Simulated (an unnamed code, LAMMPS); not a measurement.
## Site preference of a vacancy of O in glassy 56SiO2-26Al2O3-18BaO (mol %) (114 atoms)

At which site of glassy 56SiO2-26Al2O3-18BaO (mol %) (114 atoms) does a vacancy of O cost least, and what about the site decides it?

Main program and level: unnamed code; Kohn-Sham DFT, LDA, PAW (set soft_2), plane waves.

## (1) Set-up

The cell holds 114 atoms: 19 Si, 18 Al, 6 Ba and 71 O. Its edges and angles: a = 11.608 Å, b = 11.608 Å, c = 11.608 Å, α = 90.0°, β = 90.0°, γ = 90.0°. 114 atoms (19 Si, 18 Al, 6 Ba, 71 O) placed at random at 3.09 g/cm³, melted at 4000 K for 10 ps at fixed volume with the Morse and Coulomb pair potential with partial charges (Pedone, Malavasi, Menziani, Cormack and Segre, J. Phys. Chem. B 110, 11780 (2006)). Quenched from 4000 K to 300 K at 20 K/ps and fixed volume, held 10 ps at zero pressure, then minimised at fixed cell.

Limits known from the start: The quench rate of 20 K/ps is orders of magnitude faster than experiment, which tends to freeze in extra defects. The starting topology of bonds comes from the classical model, and needn't be the one that DFT or experiment would give. Sampling is at Γ alone, for a cell whose shortest periodic width is 12 Å. The levels lack spin–orbit coupling, which is large for the heavy elements here.

## (2) Single point at the start

The forces at the start show how far the geometry lies from a minimum of this functional.

input.yaml

```yaml
crystal:
  lattice:
    - [11.6084, 0.0, 0.0]
    - [0.0, 11.6084, 0.0]
    - [0.0, 0.0, 11.6084]
  atoms:
    - { symbol: Si, position: [0.68274, 0.60266, 0.4249] }
    - { symbol: Si, position: [0.31065, 0.64337, 0.50847] }
    - { symbol: Si, position: [0.36378, 0.94251, 0.94048] }
    - { symbol: Si, position: [0.46795, 0.69969, 0.30226] }
    - { symbol: Si, position: [0.53798, 0.55975, 0.82107] }
    - { symbol: Si, position: [0.20587, 0.1566, 0.87858] }
    - { symbol: Si, position: [0.74599, 0.3419, 0.35731] }
    - { symbol: Si, position: [0.98969, 0.16156, 0.73375] }
    - { symbol: Si, position: [0.95501, 0.80897, 0.49248] }
    - { symbol: Si, position: [0.42637, 0.58533, 0.04616] }
    - { symbol: Si, position: [0.5111, 0.33703, 0.09641] }
    - { symbol: Si, position: [0.12453, 0.18136, 0.32067] }
    - { symbol: Si, position: [0.05173, 0.57535, 0.51563] }
    - { symbol: Si, position: [0.6123, 0.94569, 0.62889] }
    - { symbol: Si, position: [0.01724, 0.17984, 0.07683] }
    - { symbol: Si, position: [0.92874, 0.8618, 0.008] }
    - { symbol: Si, position: [0.62125, 0.10634, 0.27847] }
    - { symbol: Si, position: [0.76323, 0.56947, 0.68448] }
    - { symbol: Si, position: [0.78592, 0.23845, 0.86792] }
    - { symbol: Al, position: [0.43237, 0.3891, 0.54305] }
    - { symbol: Al, position: [0.40066, 0.22092, 0.32451] }
    - { symbol: Al, position: [0.97927, 0.43886, 0.99024] }
    - { symbol: Al, position: [0.75953, 0.05971, 0.0549] }
    - { symbol: Al, position: [0.17243, 0.87494, 0.13149] }
    - { symbol: Al, position: [0.4112, 0.78599, 0.71846] }
    - { symbol: Al, position: [0.78486, 0.3883, 0.10445] }
    - { symbol: Al, position: [0.85128, 0.90341, 0.73876] }
    - { symbol: Al, position: [0.9087, 0.36305, 0.57122] }
    - { symbol: Al, position: [0.99069, 0.60745, 0.7867] }
    - { symbol: Al, position: [0.99047, 0.61455, 0.13451] }
    - { symbol: Al, position: [0.55514, 0.13129, 0.91514] }
    - { symbol: Al, position: [0.0673, 0.94832, 0.37066] }
    - { symbol: Al, position: [0.60999, 0.222, 0.66044] }
    - { symbol: Al, position: [0.16879, 0.65504, 0.99505] }
    - { symbol: Al, position: [0.97544, 0.41425, 0.32178] }
    - { symbol: Al, position: [0.67367, 0.85702, 0.36826] }
    - { symbol: Al, position: [0.41158, 0.30246, 0.79252] }
    - { symbol: Ba, position: [0.70115, 0.70228, 0.09951] }
    - { symbol: Ba, position: [0.22934, 0.48388, 0.77607] }
    - { symbol: Ba, position: [0.13323, 0.88124, 0.74011] }
    - { symbol: Ba, position: [0.83667, 0.08023, 0.49221] }
    - { symbol: Ba, position: [0.34973, 0.95052, 0.43818] }
    - { symbol: Ba, position: [0.24808, 0.47095, 0.2524] }
    - { symbol: O, position: [0.12224, 0.14029, 0.76606] }
    - { symbol: O, position: [0.92715, 0.88737, 0.3825] }
    - { symbol: O, position: [0.73629, 0.71462, 0.35638] }
    - { symbol: O, position: [0.38372, 0.53555, 0.54714] }
    - { symbol: O, position: [0.28528, 0.26737, 0.87143] }
    - { symbol: O, position: [0.69616, 0.99776, 0.32346] }
    - { symbol: O, position: [0.71119, 0.12521, 0.92127] }
    - { symbol: O, position: [0.91787, 0.87093, 0.86949] }
    - { symbol: O, position: [0.16521, 0.91517, 0.27314] }
    - { symbol: O, position: [0.00026, 0.31818, 0.06845] }
    - { symbol: O, position: [0.85345, 0.65184, 0.75186] }
    - { symbol: O, position: [0.93086, 0.73336, 0.06483] }
    - { symbol: O, position: [0.35402, 0.84086, 0.84525] }
    - { symbol: O, position: [0.84354, 0.35882, 0.25141] }
    - { symbol: O, position: [0.97846, 0.25223, 0.63419] }
    - { symbol: O, position: [0.9183, 0.20767, 0.8431] }
    - { symbol: O, position: [0.5524, 0.61427, 0.37242] }
    - { symbol: O, position: [0.67274, 0.23135, 0.32599] }
    - { symbol: O, position: [0.06349, 0.09183, 0.40728] }
    - { symbol: O, position: [0.78278, 0.33253, 0.9648] }
    - { symbol: O, position: [0.04828, 0.91675, 0.04891] }
    - { symbol: O, position: [0.8899, 0.12874, 0.07534] }
    - { symbol: O, position: [0.35408, 0.32373, 0.65423] }
    - { symbol: O, position: [0.06197, 0.58814, 0.65295] }
    - { symbol: O, position: [0.62262, 0.08315, 0.60052] }
    - { symbol: O, position: [0.89551, 0.84404, 0.60649] }
    - { symbol: O, position: [0.00728, 0.54387, 0.26144] }
    - { symbol: O, position: [0.07588, 0.14366, 0.19706] }
    - { symbol: O, position: [0.82829, 0.30376, 0.46063] }
    - { symbol: O, position: [0.53698, 0.81728, 0.29866] }
    - { symbol: O, position: [0.42863, 0.45216, 0.07966] }
    - { symbol: O, position: [0.46287, 0.4446, 0.819] }
    - { symbol: O, position: [0.70476, 0.9205, 0.72725] }
    - { symbol: O, position: [0.66317, 0.54106, 0.77418] }
    - { symbol: O, position: [0.48187, 0.6633, 0.75316] }
    [... 30 atom lines left out ...]
    - { symbol: O, position: [0.39876, 0.34305, 0.40691] }
    - { symbol: O, position: [0.70563, 0.61414, 0.56075] }
    - { symbol: O, position: [0.99527, 0.45589, 0.47735] }
    - { symbol: O, position: [0.44521, 0.2688, 0.19258] }
    - { symbol: O, position: [0.64771, 0.10282, 0.1438] }
    - { symbol: O, position: [0.4443, 0.65126, 0.17202] }
kpoints:
  mp_grid: { grid: [1, 1, 1] }
hamiltonian:
  xc: lda
scf:
  occupations: { method: fixed }
output:
  forces: true
```

Launch:

```sh
> dft run input.yaml --threads 4 --pin off --max-ram 8192MiB --backend cpu --events-out ev --progress --plain --runs-dir out
```

Numbers of over 12 decimals in the logs are rounded to 6 here.

Output:

```text
[...]
Pseudopotentials: kind: paw
Pseudopotential: Si, paw, valence charge 4, recommended cutoff 420 eV (normal), Si.paw
Pseudopotential: Al, paw, valence charge 3, recommended cutoff 420 eV (normal), Al.paw
Pseudopotential: Ba, paw, valence charge 10, recommended cutoff 420 eV (normal), Ba.paw
Pseudopotential: O, paw, valence charge 6, recommended cutoff 420 eV (normal), O.paw
[... 3 lines on functional and potentials left out ...]
Crystal: 114 atoms, lattice volume = 1564.289 Å³
Basis set: ecut = 420 eV, 30647 PW (Γ)
Bands: 422, of which v1, the nominal top of the filled ones, is band 308 counted from 1 (307 counted from 0)
Symmetry: 1 space group operations
Space group: P1 (ITA 1), of the structure as read, at distance tolerance 1.2e-4 Å
k-points: 1
[... 13 lines on functional and potentials left out ...]
Initial density: superposition of atomic densities (neutral atoms: chi_scale 0, normalization atom), corrected by the library's trained network
Initial wavefunctions: pseudopotential atomic-orbital guess
[...]
SCF iter   1: F=—  HF=-95046.291465 eV  |F-HF|=—  |Δ(HF+E_count)|=         —  Δρ=1.33e-2  dr2=2.63e0  ethr=1.77e-3  ⟨swp⟩=6.0  Hψ=1497  notcnv=0  defer=112
preconditioner: auto → Resta (q_TF=auto, 2.336 Å⁻¹)  ε∞=3.4  [insulator: Δε(μ)=3.037 eV  Ē_g=15.035 eV  n_scr=340 (ndim 8)  ℏωp=23.1 eV  f_vac=0.112  ε∞_Penn≈3.4]
SCF iter   2: F=—  HF=-95045.565036 eV  |F-HF|=—  |Δ(HF+E_count)|=   7.26e-1  Δρ=3.80e-3  dr2=1.02e-1  ethr=4.27e-4  ⟨swp⟩=2.0  Hψ=645  notcnv=0  defer=112
SCF iter   3: F=—  HF=-95045.538412 eV  |F-HF|=—  |Δ(HF+E_count)|=   2.66e-2  Δρ=1.66e-3  dr2=3.48e-2  ethr=1.65e-5  ⟨swp⟩=3.0  Hψ=550  notcnv=0  defer=93
automatic band count: iteration 3 solves 403 bands in place of 422: the levels show a gap, and the empty bands left out lie too high to hold charge; the band table lists the bands solved (type scf.n_extra_bands for more)
SCF iter   4: F=—  HF=-95045.531842 eV  |F-HF|=—  |Δ(HF+E_count)|=   6.57e-3  Δρ=1.06e-3  dr2=1.43e-2  ethr=5.65e-6  ⟨swp⟩=3.0  Hψ=551  notcnv=0  defer=93
SCF iter   5: F=—  HF=-95045.527921 eV  |F-HF|=—  |Δ(HF+E_count)|=   3.92e-3  Δρ=2.03e-4  dr2=9.35e-4  ethr=2.32e-6  ⟨swp⟩=3.0  Hψ=550  notcnv=0  defer=93
[...]
SCF iter   9: F=—  HF=-95045.527895 eV  |F-HF|=—  |Δ(HF+E_count)|=   8.25e-7  Δρ=5.82e-6  dr2=4.33e-7  ethr=1.67e-10  ⟨swp⟩=2.0  Hψ=611  notcnv=0  defer=93
SCF iter  10: F=-95045.527895 eV  HF=-95045.527895 eV  |F-HF|=8.59e-9  |Δ(HF+E_count)|=   4.70e-8  Δρ=1.16e-6  dr2=2.98e-8  ethr=1.62e-11  ⟨swp⟩=2.0  Hψ=1314  notcnv=0
SCF 1 converged in 10 iterations: F = -95045.527895 eV  dr2 = 2.98e-8
[...]
SCF converged after 10 iterations
Free energy (F): -95045.527895 eV
Harris-Foulkes:  -95045.527895 eV  (|F-HF|=8.59e-9)
Internal energy: -95045.527895 eV  (E = F + TS)
E sigma→0 (E₀):  -95045.527895 eV
Fermi energy:    4.501483 eV
--- Per-component energies (eV) ---
[...]
Σ components = -95045.527895   (vs F -95045.527895, Δ=0.00e0)
--- Forces (eV/Å), atoms counted from 1 ---
  atom   1  Si    -0.43831132     0.84133216    -0.11048060
  atom   2  Si     0.61859378    -0.95386663     0.49407764
  atom   3  Si    -0.44044114     0.72780125    -0.10236469
  atom   4  Si     1.77357633    -0.98592404     0.70569311
[...]
atom 114  O     -0.13969580     0.17921752    -0.18299507
  max |Σ_I F_I| component: 3.50e-4 eV/Å
```

Wall time 23 s (4 threads of Arm Neoverse V1, shared host); peak memory 1.8 GiB; 81 s of CPU time.

Reading the cycles: dr2 is the Hartree energy of the density residual (eV), the measure of convergence; HF is the Harris–Foulkes estimate of the energy, which meets the free energy F at convergence.

The r.m.s. force at the start is 0.65 eV/Å.

## (3) Relaxation

With the cell held, the atoms are moved downhill towards a nearby minimum.

input.yaml

```yaml
crystal:
  lattice:
    - [11.6084, 0.0, 0.0]
    - [0.0, 11.6084, 0.0]
    - [0.0, 0.0, 11.6084]
  atoms:
    [... the 114 atom lines of step 2 ...]
kpoints:
  mp_grid: { grid: [1, 1, 1] }
hamiltonian:
  xc: lda
scf:
  occupations: { method: fixed }
output:
  forces: true
relax:
  f_tol: 0.05
  max_steps: 120
```

Output:

```text
[...]
Crystal: 114 atoms, lattice volume = 1564.289 Å³
Basis set: ecut = 420 eV, 30647 PW (Γ)
Bands: 422, of which v1, the nominal top of the filled ones, is band 308 counted from 1 (307 counted from 0)
Symmetry: 1 space group operations
[...]
k-points: 1
[...]
SCF iter   1: F=—  HF=-95046.291465 eV  |F-HF|=—  |Δ(HF+E_count)|=         —  Δρ=1.33e-2  dr2=2.63e0  ethr=1.77e-3  ⟨swp⟩=6.0  Hψ=1497  notcnv=0  defer=112
[...]
SCF iter   7: F=-95045.527892 eV  HF=-95045.527891 eV  |F-HF|=1.81e-7  |Δ(HF+E_count)|=   8.61e-7  Δρ=2.38e-5  dr2=1.05e-5  ethr=1.01e-8  ⟨swp⟩=4.0  Hψ=1204  notcnv=0
SCF 1 converged in 7 iterations: F = -95045.527892 eV  dr2 = 1.05e-5
[...]
relax step   1: F+E_penalty+E_count = -95045.52789154 eV  Δ(F+E_penalty+E_count) = +0.000e0 eV  max|allowed force component| = 2.554e0 eV/Å  Δτ_max = 0.0000 Å  (7 SCF iters, dr2 threshold 6.25e-5 eV, accepted)
[... from here on, the SCF cycles and remarks between the steps are left out ...]
relax step   2: F+E_penalty+E_count = -95047.33122354 eV  Δ(F+E_penalty+E_count) = -1.803e0 eV  max|allowed force component| = 2.121e0 eV/Å  Δτ_max = 0.1963 Å  (6 SCF iters, dr2 threshold 1.00e-4 eV, accepted)
relax step   3: F+E_penalty+E_count = -95048.53807245 eV  Δ(F+E_penalty+E_count) = -1.207e0 eV  max|allowed force component| = 1.096e0 eV/Å  Δτ_max = 0.1947 Å  (7 SCF iters, dr2 threshold 1.00e-4 eV, accepted)
relax step   4: F+E_penalty+E_count = -95049.13060987 eV  Δ(F+E_penalty+E_count) = -5.925e-1 eV  max|allowed force component| = 4.353e-1 eV/Å  Δτ_max = 0.2000 Å  (6 SCF iters, dr2 threshold 1.00e-4 eV, accepted)
relax step   5: F+E_penalty+E_count = -95049.35990348 eV  Δ(F+E_penalty+E_count) = -2.293e-1 eV  max|allowed force component| = 3.504e-1 eV/Å  Δτ_max = 0.2000 Å  (7 SCF iters, dr2 threshold 2.99e-5 eV, accepted)
relax step   6: F+E_penalty+E_count = -95049.48976831 eV  Δ(F+E_penalty+E_count) = -1.299e-1 eV  max|allowed force component| = 4.147e-1 eV/Å  Δτ_max = 0.2000 Å  (7 SCF iters, dr2 threshold 1.94e-5 eV, accepted)
relax step   7: F+E_penalty+E_count = -95049.47686166 eV  Δ(F+E_penalty+E_count) = +1.291e-2 eV  max|allowed force component| = 6.707e-1 eV/Å  Δτ_max = 0.2000 Å  (7 SCF iters, dr2 threshold 1.00e-4 eV, rejected (line search))
relax step   8: F+E_penalty+E_count = -95049.57321745 eV  Δ(F+E_penalty+E_count) = -8.345e-2 eV  max|allowed force component| = 1.116e-1 eV/Å  Δτ_max = 0.1000 Å  (9 SCF iters, accepted)
relax step   9: F+E_penalty+E_count = -95049.58257187 eV  Δ(F+E_penalty+E_count) = -9.354e-3 eV  max|allowed force component| = 1.023e-1 eV/Å  Δτ_max = 0.0674 Å  (9 SCF iters, accepted)
relax step  10: F+E_penalty+E_count = -95049.58564490 eV  Δ(F+E_penalty+E_count) = -3.073e-3 eV  max|allowed force component| = 6.769e-2 eV/Å  Δτ_max = 0.0389 Å  (8 SCF iters, accepted)
relax step  11: F+E_penalty+E_count = -95049.58215625 eV  Δ(F+E_penalty+E_count) = +3.489e-3 eV  max|allowed force component| = 7.157e-2 eV/Å  Δτ_max = 0.0657 Å  (8 SCF iters, rejected (line search))
relax step  12: F+E_penalty+E_count = -95049.58884297 eV  Δ(F+E_penalty+E_count) = -3.198e-3 eV  max|allowed force component| = 4.717e-2 eV/Å  Δτ_max = 0.0217 Å  (8 SCF iters, accepted)
SCF converged after 8 iterations
Free energy (F): -95049.588843 eV
[...]
Internal energy: -95049.588843 eV  (E = F + TS)
E sigma→0 (E₀):  -95049.588843 eV
Fermi energy:    4.069272 eV
[...]
--- Forces (eV/Å), atoms counted from 1 ---
  atom   1  Si     0.00337710    -0.01330969     0.03648779
  atom   2  Si    -0.00040215     0.00827075     0.01094983
  atom   3  Si    -0.00202001    -0.00071139    -0.02203044
  atom   4  Si    -0.00749895    -0.00226936     0.00690983
  atom   5  Si     0.00257402    -0.00282797     0.00171178
  atom   6  Si     0.01744371     0.00535497    -0.00159646
  atom   7  Si    -0.00459418    -0.03253136    -0.01279129
  atom   8  Si     0.01936891     0.02502365     0.03216433
  atom   9  Si    -0.01007359     0.00463625    -0.01151573
  atom  10  Si     0.00570796    -0.00455360    -0.03687833
  atom  11  Si    -0.01750843    -0.01178623     0.00154734
  atom  12  Si    -0.00468052     0.00667686     0.00041231
  atom  13  Si    -0.00033507    -0.00578154    -0.01461053
  atom  14  Si    -0.00938947    -0.00237364    -0.00012872
[...]
atom 113  O      0.00110995    -0.00231242    -0.00922253
  atom 114  O     -0.00464432     0.00233762     0.01513264
  max |Σ_I F_I| component: 1.62e-4 eV/Å
--- Relaxed structure (12 steps of the walk, 10 accepted, 0 SCFs on fresh bases) ---
  F+E_penalty+E_count = -95049.58884297 eV   max|allowed force component| = 4.717e-2 eV/Å
  atoms:
    - { symbol: Si, position: [0.683057, 0.601507, 0.421453] }
    - { symbol: Si, position: [0.312651, 0.637133, 0.503583] }
    - { symbol: Si, position: [0.348570, 0.948640, 0.928695] }
    - { symbol: Si, position: [0.476902, 0.695765, 0.310604] }
[...]
- { symbol: O, position: [0.466288, 0.667104, 0.172042] }
```

Run time: 2.9 min. Hardware: 4 threads; peak memory 1.8 GiB; 11 min of CPU time.

The relaxation converged after 12 steps, 4.06 eV below its start, with a largest force component of 0.047 eV/Å.

## (4) Single point at the relaxed geometry

The electronic structure is read at the final geometry, in a run of its own.

input.yaml

```yaml
crystal:
  lattice:
    - [11.6084, 0.0, 0.0]
    - [0.0, 11.6084, 0.0]
    - [0.0, 0.0, 11.6084]
  atoms:
    - { symbol: Si, position: [0.68306, 0.60151, 0.42145] }
    - { symbol: Si, position: [0.31265, 0.63713, 0.50358] }
    - { symbol: Si, position: [0.34857, 0.94864, 0.9287] }
    - { symbol: Si, position: [0.4769, 0.69577, 0.3106] }
    - { symbol: Si, position: [0.52909, 0.56106, 0.82564] }
    - { symbol: Si, position: [0.19125, 0.16508, 0.87464] }
    [... 102 atom lines left out ...]
    - { symbol: O, position: [0.36902, 0.3356, 0.41548] }
    - { symbol: O, position: [0.70767, 0.62034, 0.55712] }
    - { symbol: O, position: [0.99131, 0.45676, 0.47489] }
    - { symbol: O, position: [0.4539, 0.28904, 0.20951] }
    - { symbol: O, position: [0.63674, 0.09598, 0.13963] }
    - { symbol: O, position: [0.46629, 0.6671, 0.17204] }
kpoints:
  mp_grid: { grid: [1, 1, 1] }
hamiltonian:
  xc: lda
scf:
  occupations: { method: fixed }
output:
  forces: true
  stress: true
  populations: true
  dos:
    method: { smearing: { sigma: 0.1 } }
    de: 0.1
    projected: { site_lists: { Al: [Al], Ba: [Ba], O: [O], Si: [Si] } }
  eigenvalues: true
  write_density: true
  write_potential: true
  volumetric_format: npy
```

Output:

```text
[...]
Crystal: 114 atoms, lattice volume = 1564.289 Å³
Basis set: ecut = 420 eV, 30647 PW (Γ)
Bands: 422, of which v1, the nominal top of the filled ones, is band 308 counted from 1 (307 counted from 0)
Symmetry: 1 space group operations
[...]
k-points: 1
[...]
SCF iter   1: F=—  HF=-95050.349285 eV  |F-HF|=—  |Δ(HF+E_count)|=         —  Δρ=1.33e-2  dr2=2.60e0  ethr=1.77e-3  ⟨swp⟩=5.0  Hψ=1665  notcnv=0  defer=112
[...]
SCF iter  10: F=-95049.588830 eV  HF=-95049.588830 eV  |F-HF|=2.02e-8  |Δ(HF+E_count)|=   2.92e-8  Δρ=1.11e-6  dr2=3.19e-8  ethr=1.62e-11  ⟨swp⟩=25.0  Hψ=4555  notcnv=0
SCF 1 converged in 10 iterations: F = -95049.588830 eV  dr2 = 3.19e-8
[...]
SCF converged after 10 iterations
Free energy (F): -95049.588830 eV
[...]
Internal energy: -95049.588830 eV  (E = F + TS)
E sigma→0 (E₀):  -95049.588830 eV
Fermi energy:    4.069444 eV
[...]
--- Forces (eV/Å), atoms counted from 1 ---
  atom   1  Si     0.00120292    -0.01430626     0.03818813
  atom   2  Si    -0.00044008     0.01128913     0.01200798
  atom   3  Si    -0.00115515    -0.00183945    -0.02437279
  atom   4  Si    -0.00572754    -0.00580404     0.00785535
  atom   5  Si     0.00326042    -0.00684737     0.00149920
  atom   6  Si     0.02031425     0.00449852    -0.00151736
  atom   7  Si    -0.00750614    -0.03617312    -0.01468367
  atom   8  Si     0.01755757     0.02634034     0.03463289
  atom   9  Si    -0.00941740     0.00274996    -0.01117358
  atom  10  Si     0.00387515    -0.00341406    -0.03647791
  atom  11  Si    -0.01978340    -0.00990015     0.00549245
  atom  12  Si    -0.00482008     0.00499821     0.00193741
  atom  13  Si     0.00206819    -0.00434657    -0.01191337
  atom  14  Si    -0.01239422    -0.00258942    -0.00084816
[...]
atom 113  O      0.00117333    -0.00263495    -0.00973768
  atom 114  O     -0.00453134     0.00316943     0.01565769
  max |Σ_I F_I| component: 1.19e-4 eV/Å
--- Stress (GPa, compression-positive) ---
       -2.056130      -1.115609      -0.779662
       -1.115609      -2.197041      -0.120603
       -0.779662      -0.120603      -1.811259
  P = ⅓ Tr σ = -2.0215 GPa (-20.215 kbar)
--- Band table (eV) ---
[...]
--- Löwdin populations: 114 sites ---
  site symbol       q [e]
     0     Si      2.2962
     1     Si      2.3901
     2     Si      2.3198
[...]
113      O      6.7800
  spilling = 0.012328 (of n_electrons = 616.000000)
```

Elapsed: 40 s, on 4 threads; peak memory 2 GiB.

The run gave:

```yaml
free_energy: -95049.5888 eV
free_energy_per_atom: -833.7683 eV/atom
scf_cycles: 10
pressure: -2.021 GPa
r_m_s_force_component: 0.01213 eV/Å
longest_force: 0.05588 eV/Å
fermi_energy: 4.069 eV
spacing_of_highest_filled_and_lowest_empty_level: 3.609 eV
spilling_of_the_projection: 0.01233
```

[end of part 1 of 3]

[Logs are printed without paths, hosts, clocks, repeated set-up lines and the standing remarks that a program may print on its own settings, such as how far it seeks lower states.]

[Hosts, paths, dates, database ids (printed as entryN), source tags and the programs' standing remarks are cut or masked in the printed files.]
